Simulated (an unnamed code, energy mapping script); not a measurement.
# GdIn: J from the energies of magnetic orders, part 2 of 3

Wanted: the magnetic order of GdIn, its couplings and an estimate of its ordering temperature, by PBE+U (6 eV).

PBE with U = 6 eV on Gd f, ortho-atomic projectors; plane waves, U on orthogonalised atomic orbitals unless named otherwise, collinear spin, no spin–orbit coupling.

So far. Step 4 (Run 1 (parallel; cell A, 4 atoms)): The run ends ferromagnetic.

**5. Run 2 (compensated +−; cell A, 4 atoms)**

This order reverses 2 of the 2 neighbours at 3.64 Å, 2 of the 4 neighbours at 3.83 Å and 4 of the 8 neighbours at 5.28 Å, counted for an average magnetic atom.

input.yaml reads:

```yaml
crystal:
  lattice:
    - [3.83, 0.0, 0.0]
    - [0.0, 3.83, 3.64]
    - [0.0, -3.83, 3.64]
  atoms:
    - { symbol: Gd, position: [0.0, 0.0, 0.0], spin: 7.0 }
    - { symbol: Gd, position: [0.0, 0.5, 0.5], spin: -7.0 }
    - { symbol: In, position: [0.5, 0.5, 0.0] }
    - { symbol: In, position: [0.5, 0.0, 0.5] }
magnetization:
  spin_polarized: true
kpoints:
  mp_grid: { grid: [10, 8, 8] }
hamiltonian:
  xc: pbe
  hubbard:
    sites:
      - { species: Gd, l: f, u_eff: 6.0 }
      - { site: 0, l: f, u_eff: 6.0, starting_ns: [{ spin: up, occupation_matrix: gd1_major }, { spin: down, occupation_matrix: gd1_minor }] }
      - { site: 1, l: f, u_eff: 6.0, starting_ns: [{ spin: up, occupation_matrix: gd1_minor }, { spin: down, occupation_matrix: gd1_major }] }
    projectors: ortho-atomic
    occupation_matrices:
      gd1_major:
        matrix:
          - [0.999, 0.0, 0.0, 0.0, 0.0, 0.0, 0.0]
          - [0.0, 0.999, 0.0, 0.0, 0.0, 0.0, 0.0]
          - [0.0, 0.0, 0.999, 0.0, 0.0, 0.0, 0.0]
          - [0.0, 0.0, 0.0, 0.999, 0.0, 0.0, 0.0]
          - [0.0, 0.0, 0.0, 0.0, 0.999, 0.0, 0.0]
          - [0.0, 0.0, 0.0, 0.0, 0.0, 0.999, 0.0]
          - [0.0, 0.0, 0.0, 0.0, 0.0, 0.0, 0.999]
      gd1_minor:
        matrix:
          - [0.001, 0.0, 0.0, 0.0, 0.0, 0.0, 0.0]
          - [0.0, 0.003, 0.0, 0.0, 0.0, 0.001, 0.0]
          - [0.0, 0.0, 0.003, 0.0, 0.0, 0.0, -0.001]
          - [0.0, 0.0, 0.0, 0.004, 0.0, 0.0, 0.0]
          - [0.0, 0.0, 0.0, 0.0, 0.003, 0.0, 0.0]
          - [0.0, 0.001, 0.0, 0.0, 0.0, 0.002, 0.0]
          - [0.0, 0.0, -0.001, 0.0, 0.0, 0.0, 0.002]
scf:
  occupations: { method: fermi_dirac, width: 0.1 }
output:
  eigenvalues: true
  write_density: true
  write_potential: true
  elf: true
  volumetric_format: npy
```

Launch:

```sh
dft run input.yaml --threads 4 --pin off --max-ram 8192MiB --backend cpu --events-out ev --progress --plain --runs-dir out
```

Numbers of over 12 decimals in the logs are rounded to 6 here.

Log:

```text
[...]
Crystal: 4 atoms, lattice volume = 106.790 Å³
Basis set: ecut = 420 eV, 2085 PW (Γ)
Bands: 46, of which v1, the nominal top of the filled ones, is band 31 counted from 1 (30 counted from 0)
Symmetry: 8 space group operations
[...]
k-points: 126 of 640
[...]
Starting moments: Σ|m| = 14 μB on 2 of 4 sites
Starting magnetic order: antiferromagnet; a translation exchanges its spin sublattices: spin-degenerate at every k-point
[...]
SCF iter   1: F=—  HF=-29862.444101 eV  |F-HF|=—  |Δ(HF+E_count)|=         —  Δρ=3.79e-2 (↑3.79e-2 ↓3.79e-2)  dr2=2.48e0  dr2_m=8.16e-1  M=0.000 μB ∫|m|=14.517 μB  β_m=1.00  ethr=3.10e-3  ⟨swp⟩=5.7  Hψ=21441  notcnv=0  defer=8
[...]
SCF iter  13: F=-29861.741073 eV  HF=-29861.741073 eV  |F-HF|=1.24e-9  |Δ(HF+E_count)|=   3.26e-9  Δρ=9.30e-7 (↑9.30e-7 ↓9.30e-7)  dr2=4.98e-9  dr2_m=6.64e-11  M=0.000 μB ∫|m|=14.890 μB  ethr=7.12e-11  ⟨swp⟩=1.0  Hψ=15946  notcnv=0
SCF 1 converged in 13 iterations: F = -29861.741073 eV  dr2 = 4.98e-9
[...]
SCF converged after 13 iterations
[...]
Magnetization: 0.0000 μB (31.0000 up, 31.0000 down)
Absolute magnetization: 14.8935 μB (∫|ρ↑−ρ↓|, with the PAW one-centre terms)
[...]
Per-site moments (μB) at R_I (Å): [(7.219191, 1.345967), (-7.219191, 1.345967), (5.85890491796912e-16, 1.345967), (-5.85890491796912e-16, 1.345967)]
Free energy (F): -29861.741073 eV
[...]
Internal energy: -29861.671713 eV  (E = F + TS)
E sigma→0 (E₀):  -29861.706393 eV
Entropy (-TS):   -0.069360 eV (-17.340 meV/atom)
Fermi energy:    12.959538 eV
[...]
--- Specified on-site occupations, and those of the state reported ---
  electrons in the specified blocks: 14.0220 specified, 14.0151 found
[...]
--- Band table (eV; the first three rows and the last of 252) ---
  k-point 0 ↑: bands = [... 27 lower, 11.7379, 12.0324, 12.2248, 12.5262, 12.9969, 14.8954, 15.0735, 15.3668, ... 11 higher]
  k-point 1 ↑: bands = [... 27 lower, 11.3612, 11.9213, 12.4337, 12.5117, 13.3234, 14.7337, 15.0197, 15.1285, ... 11 higher]
  k-point 2 ↑: bands = [... 27 lower, 10.9330, 11.9972, 12.3869, 12.5414, 13.7105, 14.3503, 14.4234, 14.9454, ... 11 higher]
  k-point 125 ↓: bands = [... 27 lower, 11.5269, 11.7510, 11.9656, 12.0382, 12.3923, 12.6426, 14.7580, 15.1790, ... 11 higher]
Occupation matrices written to <dir>
```

The job ended after 18 s (4 threads of Arm Neoverse V2, shared host; peak memory 1.2 GiB).

Spin moment in the sphere by atom:

```
atom  spin moment in the sphere (μB)
 Gd1                            7.22
 Gd2                           -7.22
 In3                            0.00
 In4                            0.00
```

The run ends antiferromagnetic, 0.50 meV a magnetic atom below the parallel order of its cell (energies taken at zero occupation width, not the printed F).

Spin density in the ac plane at fractional y = 0.000, with atoms of Gd and In within 0.2 Å of it.

Values in e/Å³, 19 rows by 14 columns, each cell a mean:
```
11  7  2  0  0  0  0  0  0  0  0  1  3  8
 4  3  1  0  0  0  0  0  0  0  0  0  1  3
 1  0  0  0  0  0  0  0  0  0  0  0  0  0
 0  0  0  0  0  0  0  0  0  0  0  0  0  0
 0  0  0  0  0  0  0  0  0  0  0  0  0  0
 0  0  0  0  0  0  0  0  0  0  0  0  0  0
 0  0  0  0  0  0  0  0  0  0  0  0  0  0
 0  0  0  0  0  0  0  0  0  0  0  0  0  0
 0  0  0  0  0  0  0  0  0  0  0  0  0  0
 0  0  0  0  0  0  0  0  0  0  0  0  0  0
 0  0  0  0  0  0  0  0  0  0  0  0  0  0
 0  0  0  0  0  0  0  0  0  0  0  0  0  0
 0  0  0  0  0  0  0  0  0  0  0  0  0  0
 0  0  0  0  0  0  0  0  0  0  0  0  0  0
 0  0  0  0  0  0  0  0  0  0  0  0  0  0
 0  0  0  0  0  0  0  0  0  0  0  0  0  0
 2  2  0  0  0  0  0  0  0  0  0  0  1  2
 9  6  2  0  0  0  0  0  0  0  0  0  3  7
14  9  3  0  0  0  0  0  0  0  0  1  4 11
```
Columns run along a (3.8 Å), rows up along c (5.3 Å). Atoms in or near the plane, at fractional coordinates: Gd at (0.00, 0.00), In at (0.50, 0.50).

ELF in the ac plane at fractional y = 0.000, with atoms of Gd and In within 0.2 Å of it. It is the smooth field of the valence electrons, not physical close to the nuclei.

Values, 19 rows by 14 columns, each cell a mean:
```
0.50 0.72 0.82 0.66 0.31 0.12 0.16 0.21 0.14 0.15 0.41 0.73 0.82 0.66
0.80 0.82 0.76 0.51 0.20 0.12 0.20 0.25 0.17 0.12 0.27 0.60 0.80 0.82
0.74 0.69 0.51 0.25 0.12 0.17 0.28 0.34 0.26 0.14 0.14 0.32 0.59 0.71
0.40 0.33 0.20 0.12 0.16 0.28 0.36 0.39 0.35 0.24 0.14 0.13 0.24 0.35
0.14 0.13 0.13 0.19 0.28 0.33 0.33 0.32 0.33 0.32 0.25 0.16 0.12 0.13
0.18 0.20 0.27 0.32 0.30 0.27 0.26 0.26 0.26 0.28 0.31 0.31 0.24 0.20
0.34 0.36 0.37 0.31 0.27 0.27 0.25 0.23 0.26 0.27 0.27 0.34 0.37 0.35
0.46 0.44 0.36 0.27 0.27 0.19 0.08 0.05 0.10 0.23 0.26 0.28 0.40 0.45
0.48 0.45 0.33 0.25 0.25 0.10 0.01 0.00 0.02 0.16 0.26 0.26 0.38 0.46
0.48 0.45 0.33 0.25 0.24 0.09 0.01 0.00 0.01 0.14 0.26 0.26 0.37 0.46
0.47 0.44 0.35 0.26 0.26 0.16 0.06 0.03 0.07 0.21 0.26 0.28 0.39 0.45
0.40 0.40 0.38 0.29 0.27 0.26 0.20 0.17 0.21 0.27 0.27 0.32 0.40 0.40
0.22 0.24 0.30 0.33 0.29 0.27 0.27 0.27 0.27 0.27 0.30 0.33 0.28 0.23
0.12 0.12 0.16 0.24 0.31 0.31 0.29 0.29 0.30 0.32 0.29 0.21 0.14 0.12
0.29 0.24 0.15 0.12 0.19 0.31 0.37 0.38 0.36 0.27 0.16 0.12 0.18 0.26
0.67 0.60 0.41 0.19 0.12 0.20 0.31 0.36 0.29 0.16 0.12 0.25 0.48 0.63
0.82 0.81 0.70 0.43 0.17 0.13 0.22 0.28 0.19 0.12 0.22 0.52 0.76 0.81
0.61 0.76 0.81 0.64 0.28 0.12 0.17 0.22 0.15 0.14 0.38 0.71 0.82 0.72
0.21 0.60 0.82 0.71 0.35 0.12 0.15 0.20 0.14 0.16 0.46 0.77 0.80 0.49
```
Columns run along a (3.8 Å), rows up along c (5.3 Å). Atoms in or near the plane, at fractional coordinates: Gd at (0.00, 0.00), In at (0.50, 0.50).

**6. Run 3 (parallel; cell B, 4 atoms)**

The parallel order again, as the reference for this cell.

This run holds the same structure in another cell (a 3.830 → 5.284 Å, β 90.0 → 118.3°, γ 90.0 → 118.3°).

input.yaml, as its differences from that of step 5:

```diff
@@ -2,10 +2,10 @@
   lattice:
-    - [3.83, 0.0, 0.0]
-    - [0.0, 3.83, 3.64]
-    - [0.0, -3.83, 3.64]
+    - [3.83, 0.0, 3.64]
+    - [0.0, -3.83, -3.64]
+    - [0.0, 3.83, -3.64]
   atoms:
+    - { symbol: Gd, position: [0.0, 0.5, 0.5], spin: 7.0 }
     - { symbol: Gd, position: [0.0, 0.0, 0.0], spin: 7.0 }
-    - { symbol: Gd, position: [0.0, 0.5, 0.5], spin: -7.0 }
-    - { symbol: In, position: [0.5, 0.5, 0.0] }
-    - { symbol: In, position: [0.5, 0.0, 0.5] }
+    - { symbol: In, position: [0.5, 0.25, 0.75] }
+    - { symbol: In, position: [0.5, 0.75, 0.25] }
 magnetization:
@@ -13,3 +13,3 @@
 kpoints:
-  mp_grid: { grid: [10, 8, 8] }
+  mp_grid: { grid: [10, 10, 10] }
 hamiltonian:
@@ -20,3 +20,3 @@
       - { site: 0, l: f, u_eff: 6.0, starting_ns: [{ spin: up, occupation_matrix: gd1_major }, { spin: down, occupation_matrix: gd1_minor }] }
-      - { site: 1, l: f, u_eff: 6.0, starting_ns: [{ spin: up, occupation_matrix: gd1_minor }, { spin: down, occupation_matrix: gd1_major }] }
+      - { site: 1, l: f, u_eff: 6.0, starting_ns: [{ spin: up, occupation_matrix: gd1_major }, { spin: down, occupation_matrix: gd1_minor }] }
     projectors: ortho-atomic
@@ -45,5 +45 @@
   eigenvalues: true
-  write_density: true
-  write_potential: true
-  elf: true
-  volumetric_format: npy
```

Log:

```text
[...]
Crystal: 4 atoms, lattice volume = 106.790 Å³
Basis set: ecut = 420 eV, 2085 PW (Γ)
Bands: 46, of which v1, the nominal top of the filled ones, is band 31 counted from 1 (30 counted from 0)
Symmetry: 32 space group operations
[...]
k-points: 102 of 1000
[...]
Starting moments: Σ|m| = 14 μB on 2 of 4 sites
[...]
k-point 1 ↑: bands = [... 27 lower, 4.4719, 4.4810, 4.4848, 4.4880, 4.4889, 4.9811, 9.5050, 10.3031, ... 11 higher]
  k-point 2 ↑: bands = [... 27 lower, 4.4691, 4.4803, 4.4813, 4.4824, 4.4856, 5.2810, 8.7781, 10.5329, ... 11 higher]
  k-point 101 ↓: bands = [... 27 lower, 15.5895, 15.6014, 15.6877, 15.6877, 15.7003, 15.7398, 15.7398, 15.7501, ... 11 higher]
Occupation matrices written to <dir>
[key lines of the parts left out:]
SCF converged after 13 iterations
Magnetization: 14.7697 μB (38.3848 up, 23.6152 down)
Free energy (F): -29861.752738 eV
Fermi energy:    12.981678 eV
```

Wall time 25 s (4 threads); peak memory 1.1 GiB; 94 s of CPU time.

The run ends ferromagnetic. For each magnetic atom its energy differs from the parallel run of the first cell by -1.06 meV, an error that one common reference would have brought in.

**7. Run 4 (compensated +−; cell B, 4 atoms)**

This order reverses 2 of the 2 neighbours at 3.64 Å, 4 of the 4 neighbours at 3.83 Å and 0 of the 8 neighbours at 5.28 Å, counted for an average magnetic atom.

input.yaml, as its differences from that of step 6:

```diff
@@ -7,3 +7,3 @@
     - { symbol: Gd, position: [0.0, 0.5, 0.5], spin: 7.0 }
-    - { symbol: Gd, position: [0.0, 0.0, 0.0], spin: 7.0 }
+    - { symbol: Gd, position: [0.0, 0.0, 0.0], spin: -7.0 }
     - { symbol: In, position: [0.5, 0.25, 0.75] }
@@ -20,3 +20,3 @@
       - { site: 0, l: f, u_eff: 6.0, starting_ns: [{ spin: up, occupation_matrix: gd1_major }, { spin: down, occupation_matrix: gd1_minor }] }
-      - { site: 1, l: f, u_eff: 6.0, starting_ns: [{ spin: up, occupation_matrix: gd1_major }, { spin: down, occupation_matrix: gd1_minor }] }
+      - { site: 1, l: f, u_eff: 6.0, starting_ns: [{ spin: up, occupation_matrix: gd1_minor }, { spin: down, occupation_matrix: gd1_major }] }
     projectors: ortho-atomic
```

Log:

```text
[...]
Crystal: 4 atoms, lattice volume = 106.790 Å³
Basis set: ecut = 420 eV, 2085 PW (Γ)
Bands: 46, of which v1, the nominal top of the filled ones, is band 31 counted from 1 (30 counted from 0)
Symmetry: 16 space group operations
[...]
k-points: 102 of 1000
[...]
Starting moments: Σ|m| = 14 μB on 2 of 4 sites
[...]
k-point 1 ↑: bands = [... 27 lower, 10.4463, 10.4502, 11.4542, 12.4891, 12.5244, 14.9550, 15.2913, 15.5056, ... 11 higher]
  k-point 2 ↑: bands = [... 27 lower, 10.6758, 10.6987, 12.4421, 12.5216, 12.5640, 14.0714, 15.0900, 15.2492, ... 11 higher]
  k-point 101 ↓: bands = [... 27 lower, 8.9556, 11.7487, 11.7487, 12.3851, 13.1045, 13.3420, 13.3420, 15.6429, ... 11 higher]
Occupation matrices written to <dir>
[key lines of the parts left out:]
SCF converged after 13 iterations
Magnetization: 0.0000 μB (31.0000 up, 31.0000 down)
Free energy (F): -29861.724201 eV
Fermi energy:    12.954735 eV
```

It took 13 s on 4 threads; peak memory 1.1 GiB; 49 s of CPU time.

The run ends antiferromagnetic, 9.62 meV a magnetic atom above the parallel order of its cell (energies taken at zero occupation width, not the printed F).

**8. Order 5: parallel, cell C of 4 atoms**

The parallel order again, as the reference for this cell.

This run holds the same structure in another cell (a 5.284 → 3.640 Å, b 5.284 → 3.830 Å, c 5.284 → 7.660 Å, α 92.9 → 90.0°, β 118.3 → 90.0°, γ 118.3 → 90.0°).

input.yaml, as its differences from that of step 7:

```diff
@@ -2,10 +2,10 @@
   lattice:
-    - [3.83, 0.0, 3.64]
-    - [0.0, -3.83, -3.64]
-    - [0.0, 3.83, -3.64]
+    - [0.0, 0.0, 3.64]
+    - [3.83, 0.0, 0.0]
+    - [0.0, 7.66, 0.0]
   atoms:
-    - { symbol: Gd, position: [0.0, 0.5, 0.5], spin: 7.0 }
-    - { symbol: Gd, position: [0.0, 0.0, 0.0], spin: -7.0 }
-    - { symbol: In, position: [0.5, 0.25, 0.75] }
-    - { symbol: In, position: [0.5, 0.75, 0.25] }
+    - { symbol: Gd, position: [0.0, 0.0, 0.0], spin: 7.0 }
+    - { symbol: Gd, position: [0.0, 0.0, 0.5], spin: 7.0 }
+    - { symbol: In, position: [0.5, 0.5, 0.25] }
+    - { symbol: In, position: [0.5, 0.5, 0.75] }
 magnetization:
@@ -13,3 +13,3 @@
 kpoints:
-  mp_grid: { grid: [10, 10, 10] }
+  mp_grid: { grid: [11, 10, 5] }
 hamiltonian:
@@ -20,3 +20,3 @@
       - { site: 0, l: f, u_eff: 6.0, starting_ns: [{ spin: up, occupation_matrix: gd1_major }, { spin: down, occupation_matrix: gd1_minor }] }
-      - { site: 1, l: f, u_eff: 6.0, starting_ns: [{ spin: up, occupation_matrix: gd1_minor }, { spin: down, occupation_matrix: gd1_major }] }
+      - { site: 1, l: f, u_eff: 6.0, starting_ns: [{ spin: up, occupation_matrix: gd1_major }, { spin: down, occupation_matrix: gd1_minor }] }
     projectors: ortho-atomic
```

Log:

```text
[...]
Crystal: 4 atoms, lattice volume = 106.790 Å³
Basis set: ecut = 420 eV, 2077 PW (Γ)
Bands: 46, of which v1, the nominal top of the filled ones, is band 31 counted from 1 (30 counted from 0)
Symmetry: 16 space group operations
[...]
k-points: 108 of 550
[...]
Starting moments: Σ|m| = 14 μB on 2 of 4 sites
[...]
k-point 0 ↑: bands = [... 27 lower, 4.4718, 4.4796, 4.4830, 4.4959, 4.5031, 4.8755, 7.3198, 8.6494, ... 11 higher]
  k-point 1 ↑: bands = [... 27 lower, 4.4743, 4.4799, 4.4827, 4.4922, 4.5000, 5.0092, 6.7712, 9.3341, ... 11 higher]
  k-point 2 ↑: bands = [... 27 lower, 4.4808, 4.4818, 4.4818, 4.4827, 4.4918, 5.3972, 6.0071, 10.4614, ... 11 higher]
  k-point 107 ↓: bands = [... 27 lower, 15.0240, 15.6990, 15.7075, 15.7131, 15.7178, 15.7689, 15.7835, 15.7981, ... 11 higher]
Occupation matrices written to <dir>
[key lines of the parts left out:]
SCF converged after 13 iterations
Magnetization: 14.7963 μB (38.3981 up, 23.6019 down)
Free energy (F): -29861.752480 eV
Fermi energy:    12.980777 eV
```

Elapsed: 27 s, on 4 threads; peak memory 1.1 GiB; 1.7 min of CPU time.

The run ends ferromagnetic. For each magnetic atom its energy differs from the parallel run of the first cell by -0.73 meV, an error that one common reference would have brought in.

**9. Compensated +− start in cell C (4 atoms)**

This order reverses 0 of the 2 neighbours at 3.64 Å, 2 of the 4 neighbours at 3.83 Å and 4 of the 8 neighbours at 5.28 Å, counted for an average magnetic atom.

input.yaml, as its differences from that of step 8:

```diff
@@ -7,3 +7,3 @@
     - { symbol: Gd, position: [0.0, 0.0, 0.0], spin: 7.0 }
-    - { symbol: Gd, position: [0.0, 0.0, 0.5], spin: 7.0 }
+    - { symbol: Gd, position: [0.0, 0.0, 0.5], spin: -7.0 }
     - { symbol: In, position: [0.5, 0.5, 0.25] }
@@ -20,3 +20,3 @@
       - { site: 0, l: f, u_eff: 6.0, starting_ns: [{ spin: up, occupation_matrix: gd1_major }, { spin: down, occupation_matrix: gd1_minor }] }
-      - { site: 1, l: f, u_eff: 6.0, starting_ns: [{ spin: up, occupation_matrix: gd1_major }, { spin: down, occupation_matrix: gd1_minor }] }
+      - { site: 1, l: f, u_eff: 6.0, starting_ns: [{ spin: up, occupation_matrix: gd1_minor }, { spin: down, occupation_matrix: gd1_major }] }
     projectors: ortho-atomic
```

Log:

```text
[...]
Crystal: 4 atoms, lattice volume = 106.790 Å³
Basis set: ecut = 420 eV, 2077 PW (Γ)
Bands: 46, of which v1, the nominal top of the filled ones, is band 31 counted from 1 (30 counted from 0)
Symmetry: 8 space group operations
[...]
k-points: 108 of 550
[...]
Starting moments: Σ|m| = 14 μB on 2 of 4 sites
[...]
k-point 1 ↑: bands = [... 27 lower, 9.5332, 12.1489, 12.4028, 13.4142, 13.4544, 14.1423, 15.1185, 15.1814, ... 11 higher]
  k-point 2 ↑: bands = [... 27 lower, 10.6597, 11.7868, 12.1702, 13.4230, 13.7109, 14.4025, 14.5311, 15.0040, ... 11 higher]
  k-point 107 ↓: bands = [... 27 lower, 10.7663, 10.7802, 11.2070, 11.2581, 13.0085, 13.5642, 14.5146, 14.7245, ... 11 higher]
Occupation matrices written to <dir>
[key lines of the parts left out:]
SCF converged after 12 iterations
Magnetization: 0.0000 μB (31.0000 up, 31.0000 down)
Free energy (F): -29861.811194 eV
Fermi energy:    12.963409 eV
```

Elapsed: 12 s, on 4 threads; peak memory 1.1 GiB; 48 s of CPU time.

The run ends antiferromagnetic, 36.05 meV a magnetic atom below the parallel order of its cell (energies taken at zero occupation width, not the printed F).

**10. Parallel start in cell D (4 atoms)**

A new cell needs its own zero of energy.

This run holds the same structure in another cell (a 3.640 → 3.830 Å, c 7.660 → 7.280 Å).

input.yaml, as its differences from that of step 9:

```diff
@@ -2,8 +2,8 @@
   lattice:
-    - [0.0, 0.0, 3.64]
     - [3.83, 0.0, 0.0]
-    - [0.0, 7.66, 0.0]
+    - [0.0, 3.83, 0.0]
+    - [0.0, 0.0, 7.28]
   atoms:
     - { symbol: Gd, position: [0.0, 0.0, 0.0], spin: 7.0 }
-    - { symbol: Gd, position: [0.0, 0.0, 0.5], spin: -7.0 }
+    - { symbol: Gd, position: [0.0, 0.0, 0.5], spin: 7.0 }
     - { symbol: In, position: [0.5, 0.5, 0.25] }
@@ -13,3 +13,3 @@
 kpoints:
-  mp_grid: { grid: [11, 10, 5] }
+  mp_grid: { grid: [10, 10, 6] }
 hamiltonian:
@@ -20,3 +20,3 @@
       - { site: 0, l: f, u_eff: 6.0, starting_ns: [{ spin: up, occupation_matrix: gd1_major }, { spin: down, occupation_matrix: gd1_minor }] }
-      - { site: 1, l: f, u_eff: 6.0, starting_ns: [{ spin: up, occupation_matrix: gd1_minor }, { spin: down, occupation_matrix: gd1_major }] }
+      - { site: 1, l: f, u_eff: 6.0, starting_ns: [{ spin: up, occupation_matrix: gd1_major }, { spin: down, occupation_matrix: gd1_minor }] }
     projectors: ortho-atomic
```

Log:

```text
[...]
Crystal: 4 atoms, lattice volume = 106.790 Å³
Basis set: ecut = 420 eV, 2089 PW (Γ)
Bands: 46, of which v1, the nominal top of the filled ones, is band 31 counted from 1 (30 counted from 0)
Symmetry: 32 space group operations
[...]
k-points: 84 of 600
[...]
Starting moments: Σ|m| = 14 μB on 2 of 4 sites
[...]
k-point 0 ↑: bands = [... 27 lower, 4.4757, 4.4833, 4.4834, 4.5062, 4.5062, 4.8743, 7.6860, 8.7677, ... 11 higher]
  k-point 1 ↑: bands = [... 27 lower, 4.4691, 4.4833, 4.4833, 4.5028, 4.5028, 4.9770, 7.1450, 9.4128, ... 11 higher]
  k-point 2 ↑: bands = [... 27 lower, 4.4707, 4.4833, 4.4833, 4.4937, 4.4937, 5.2776, 6.3971, 10.4402, ... 11 higher]
  k-point 83 ↓: bands = [... 27 lower, 14.5968, 15.7040, 15.7040, 15.7040, 15.7040, 15.8009, 15.8009, 15.8009, ... 11 higher]
Occupation matrices written to <dir>
[key lines of the parts left out:]
SCF converged after 13 iterations
Magnetization: 14.7964 μB (38.3982 up, 23.6018 down)
Free energy (F): -29861.751704 eV
Fermi energy:    12.986951 eV
```

Wall time 21 s (4 threads); peak memory 0.96 GiB; 79 s of CPU time.

The run ends ferromagnetic. For each magnetic atom its energy differs from the parallel run of the first cell by -0.06 meV, an error that one common reference would have brought in.

(Part 2 of 3 ends here.)

[Logs and program files are shortened in this print: banners, set-up blocks, solver, clock and traceback lines can be left out without a mark of their own.]

[Logs are printed without paths, hosts, clocks, repeated set-up lines and the standing remarks that a program may print on its own settings, such as how far it seeks lower states.]

[Hosts, paths, dates, database ids (printed as entryN), source tags and the programs' standing remarks are cut or masked in the printed files.]

[Where a cell is said to come from a database of computed structures, the database is the Materials Project.]
